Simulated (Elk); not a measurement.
# Optical spectrum of ZnSe (Stilleite), level by level

How far do the settings move the optical read-outs of ZnSe (Stilleite)?

Calculated with Elk 11.2.3 (patched build); DFT, PBE, all-electron APW+lo, Dirac cores, scalar-relativistic bands, independent-particle optical response without local fields.

Most raw output is cut from this account.

**1. The structure**

Symmetry: F-43m, No. 216, cubic system. The conventional cell has a = 5.668 Å, b = 5.668 Å, c = 5.668 Å, α = 90.00°, β = 90.00°, γ = 90.00°. Se has 4 Zn at 2.45 Å nearest. Zn has 4 Se at 2.45 Å nearest. Farther neighbours and most contacts between anions are not listed.

**2. Ground state**

The self-consistent density comes first; it also tells whether there is a gap, which decides the occupations and the need for a Drude term.

This step: DFT, PBE, all-electron APW+lo, Dirac cores, scalar-relativistic bands, ground state (Elk 11.2.3 (patched build)).

elk.in reads:

```
tasks
  0
  120

xctype
  20

nempty
  12

lorbcnd
  .true.

rgkmax
  7.0

swidth
  0.0018375

maxscl
  100

epsengy
  1e-05

sppath
  './'

avec
  0.000000000000 5.355105891965 5.355105891965
  5.355105891965 0.000000000000 5.355105891965
  5.355105891965 5.355105891965 0.000000000000

atoms
  2
  'Se.in'
  1
  0.750000000000 0.750000000000 0.750000000000   0.000 0.000 0.000
  'Zn.in'
  1
  0.000000000000 0.000000000000 0.000000000000   0.000 0.000 0.000

ngridk
  11 11 11
```

Started as:

```
$ OMP_NUM_THREADS=4 elk
```

The job ended after 23 s (4 threads of Arm Neoverse V1, shared host; peak memory 0.1 GiB).

This step gave:

| Property | Result |
| --- | --- |
| total energy | -4226 Ha |
| Fermi energy | 4.093 eV |
| DOS at the Fermi level | 4.95e-7 states/eV/cell |
| gap on the k-mesh | 1.275 eV |
| direct gap on the mesh | 1.275 eV |

There is a gap, 1.27 eV on this mesh (points off the mesh can give less), so no carriers' term is needed.

**3. Independent particles**

The spectrum is a sum over vertical transitions between filled and empty bands at the fixed density, so many empty bands are needed.

This step: DFT, PBE, all-electron APW+lo, Dirac cores, scalar-relativistic bands, independent-particle optical response without local fields (Elk 11.2.3 (patched build)).

Edit elk.in of step 2 so:

```diff
@@ -1,4 +1,6 @@
 tasks
-  0
-  120
+  121
+
+optcomp
+  1 1
 
@@ -17,9 +19,7 @@
 swidth
-  0.0018375
+  0.0055124
 
-maxscl
-  100
-
-epsengy
-  1e-05
+wplot
+  400 100 0
+  0.0 0.51449
```

Started as:

```
$ OMP_NUM_THREADS=4 elk
```

Wall time 2.1 s (4 threads); peak memory 0.04 GiB.

This step gave:

```
electronic dielectric constant ε∞, mean over x, y and z (by symmetry where fewer were run) : 7.736
```

The Im ε, E ∥ x has structure finer than the step of the table below, so its rows give means over 0.25 eV, whole bins alone (the curve runs from 0 to 14.0 eV). Peaks (eV: height): 3.360: 7.40, 3.990: 8.55, 5.355: 14.2, 7.000: 8.74.

Sum at mesh points, not converged in k; values under the direct gap are tails of Lorentzian lines. Im ε, E ∥ x against photon energy; means over each step:

photon energy (eV), Im ε, E ∥ x and a bar:
```
     0.25        0.0 
     0.50        0.1 
     0.75        0.2 
     1.00        0.4 #
     1.25        1.1 ##
     1.50        0.7 ##
     1.75        0.8 ##
     2.00        2.1 #####
     2.25        1.6 ####
     2.50        2.0 ####
     2.75        2.6 ######
     3.00        3.1 #######
     3.25        5.7 #############
     3.50        5.7 #############
     3.75        5.9 ##############
     4.00        8.1 ###################
     4.25        6.1 ##############
     4.50        6.0 ##############
     4.75        7.7 ##################
     5.00        9.0 #####################
     5.25       12.2 ############################
     5.50       13.1 ##############################
     5.75       12.3 ############################
     6.00       11.3 ##########################
     6.25        7.3 #################
     6.50        5.9 #############
     6.75        6.3 ##############
     7.00        8.4 ###################
     7.25        7.4 #################
     7.50        7.4 #################
     7.75        5.8 #############
     8.00        4.7 ###########
     8.25        4.4 ##########
     8.50        3.7 ########
     8.75        3.3 ########
     9.00        2.8 ######
     9.25        2.5 ######
     9.50        2.6 ######
     9.75        2.2 #####
    10.00        2.3 #####
    10.25        2.3 #####
    10.50        1.9 ####
    10.75        1.6 ####
    11.00        1.5 ###
    11.25        1.4 ###
    11.50        1.3 ###
    11.75        1.5 ###
    12.00        1.3 ###
    12.25        1.1 ##
    12.50        1.0 ##
    12.75        0.9 ##
    13.00        0.9 ##
    13.25        0.9 ##
    13.50        0.7 ##
    13.75        0.8 ##
```

**4. RPA with local fields with scissors of 1.5 eV**

The induced potential is part of this response.

This step: DFT, PBE, all-electron APW+lo, Dirac cores, scalar-relativistic bands, RPA, optical limit (Elk 11.2.3 (patched build)).

Edit elk.in of step 3 so:

```diff
@@ -1,3 +1,9 @@
 tasks
-  121
+  320
+
+fxctype
+  1
+
+gmaxrf
+  2.0
 
@@ -25,2 +31,5 @@
 
+scissor
+  0.055124
+
 sppath
```

Started as:

```
$ OMP_NUM_THREADS=4 elk
```

The job ended after 6.2 min (4 threads; peak memory 0.12 GiB; 23 min of CPU time).

Read-outs, printed or worked out from the files:

| Property | Result |
| --- | --- |
| electronic dielectric constant ε∞, mean over x, y and z (by symmetry where fewer were run) | 5.531 |
| main peak of Im epsilon, first axis | 6.871 eV |

The runs together. The Im ε by photon energy; read off at these points:

```csv
photon energy (eV),base run,RPA with local fields with scissors of 1.5 eV
0.00,0,-
0.50,0.0871,0.0193
1.00,0.387,0.0417
1.50,0.664,0.0731
2.00,2.31,0.133
2.50,1.98,0.415
3.00,3.01,0.678
3.36,7.40,1.17
3.50,5.35,2.28
4.00,8.53,1.90
4.50,5.99,2.80
5.00,8.86,5.05
5.35,14.2,6.32
5.50,12.7,7.77
6.00,11.8,5.29
6.50,5.87,7.14
6.86,7.40,11.0
7.00,8.74,10.1
7.50,7.68,10.4
8.00,4.65,4.67
8.50,3.64,5.99
9.00,2.79,6.19
9.50,2.68,4.41
10.00,2.30,3.65
10.50,1.84,2.98
11.00,1.48,2.63
11.50,1.29,2.07
12.00,1.34,1.99
12.50,0.959,1.60
13.00,0.909,1.37
13.50,0.738,1.58
```

ε∞ goes from 7.74 to 5.53, at 16 times the base run's time with the bands' step included (this step alone took 6.2 min, against 2.1 s). Kernel and scissors change together here, so their effects are mixed.

**5. RPA with local fields with scissors of 2 eV**

Local fields let the induced charge screen the field inside the cell, which as a rule lowers ε, most along directions where the density is uneven.

Edit elk.in of step 4 so:

```diff
@@ -32,3 +32,3 @@
 scissor
-  0.055124
+  0.073499
```

Started as:

```
$ OMP_NUM_THREADS=4 elk
```

It took 6.2 min on 4 threads; peak memory 0.12 GiB.

Numbers from this step:

- electronic dielectric constant ε∞, mean over x, y and z (by symmetry where fewer were run): 5.220
- main peak of Im epsilon, first axis: 7.372 eV

The runs together. Table of Im ε by photon energy; read off at these points:

```csv
photon energy (eV),base run,RPA with local fields with scissors of 2 eV
0.00,0,-
0.50,0.0871,0.0144
1.00,0.387,0.0304
1.50,0.664,0.0506
2.00,2.31,0.0804
2.50,1.98,0.139
3.00,3.01,0.420
3.36,7.40,1.12
3.50,5.35,0.680
4.00,8.53,2.27
4.50,5.99,1.91
5.00,8.86,2.80
5.35,14.2,6.81
5.50,12.7,5.06
6.00,11.8,7.77
6.50,5.87,5.30
7.00,8.74,7.15
7.38,7.20,11.0
7.50,7.68,10.1
8.00,4.65,10.4
8.50,3.64,4.68
9.00,2.79,6.00
9.50,2.68,6.20
10.00,2.30,4.43
10.50,1.84,3.66
11.00,1.48,2.99
11.50,1.29,2.64
12.00,1.34,2.08
12.50,0.959,2.00
13.00,0.909,1.61
13.50,0.738,1.38
```

ε∞ goes from 7.74 to 5.22, at 16 times the base run's time with the bands' step included (this step alone took 6.2 min, against 2.1 s). Kernel and scissors change together here, so their effects are mixed.

**6. RPA with local fields with scissors of 3 eV**

Edit elk.in of step 5 so:

```diff
@@ -32,3 +32,3 @@
 scissor
-  0.073499
+  0.110248
```

Started as:

```
$ OMP_NUM_THREADS=4 elk
```

Elapsed: 6.2 min, on 4 threads; peak memory 0.12 GiB; 23 min of CPU time.

Read-outs, printed or worked out from the files:

- electronic dielectric constant ε∞, mean over x, y and z (by symmetry where fewer were run): 4.723
- main peak of Im epsilon, first axis: 8.372 eV

The runs together. The Im ε by photon energy; read off at these points:

```csv
photon energy (eV),base run,RPA with local fields with scissors of 3 eV
0.00,0,-
0.50,0.0871,0.00888
1.00,0.387,0.0184
1.50,0.664,0.0293
2.00,2.31,0.0427
2.50,1.98,0.0609
3.00,3.01,0.0892
3.36,7.40,0.125
3.50,5.35,0.147
4.00,8.53,0.427
4.50,5.99,0.689
5.00,8.86,2.29
5.35,14.2,1.51
5.50,12.7,1.91
6.00,11.8,2.81
6.50,5.87,5.07
7.00,8.74,7.81
7.50,7.68,5.31
8.00,4.65,7.17
8.36,4.33,11.0
8.50,3.64,10.1
9.00,2.79,10.4
9.50,2.68,4.70
10.00,2.30,6.01
10.50,1.84,6.24
11.00,1.48,4.46
11.50,1.29,3.69
12.00,1.34,3.02
12.50,0.959,2.66
13.00,0.909,2.10
13.50,0.738,2.02
```

ε∞ goes from 7.74 to 4.72, at 16 times the base run's time with the bands' step included (this step alone took 6.2 min, against 2.1 s). Kernel and scissors change together here, so their effects are mixed.

**7. The ladder**

Times include the step that made the bands; memory is that of the last step alone.

Times are for 4 threads of Arm Neoverse V1, shared host. The series side by side:

```csv
no.,run,"electronic dielectric constant ε∞, mean over x, y and z (by symmetry where fewer were run)",time,memory (GiB)
1,independent particles,7.736,25 s,0.04
2,RPA with local fields with scissors of 1.5 eV,5.531,6.6 min,0.12
3,RPA with local fields with scissors of 2 eV,5.220,6.6 min,0.12
4,RPA with local fields with scissors of 3 eV,4.723,6.6 min,0.12
```

**8. Results**

| Property | Result |
| --- | --- |
| electronic dielectric constant ε∞, mean over x, y and z (by symmetry where fewer were run) (independent particles) | 7.74 |

What this shows: ε∞ moves most in “RPA with local fields with scissors of 3 eV” (-39 %), “RPA with local fields with scissors of 2 eV” (-33 %) and “RPA with local fields with scissors of 1.5 eV” (-28 %). On the mesh the gap is 1.27 eV and the least direct gap 1.27 eV. Across the runs of step 7 the electronic dielectric constant ε∞, mean over x, y and z (by symmetry where fewer were run) runs from 4.72 (RPA with local fields with scissors of 3 eV) to 7.74 (independent particles), while the wall time spans a factor of 16. In the base spectrum excitons and phonon-assisted transitions are missing, and so are local fields; PBE gaps are as a rule too small, which pulls the onset down and ε∞ up. In the base run the sum runs over mesh points 0.17 Å⁻¹ apart with no interpolation, so peaks are partly noise of the mesh; over so small a direct gap single mesh points weigh heavily, so ε∞, n and their changes from run to run can be far off.

[Machine, clock and banner lines and Python warnings are left out of the logs.]

[Logs are printed without paths, hosts, clocks, repeated set-up lines and the standing remarks that a program may print on its own settings, such as how far it seeks lower states.]

[Hosts, paths, dates, database ids (printed as entryN), source tags and the programs' standing remarks are cut or masked in the printed files.]
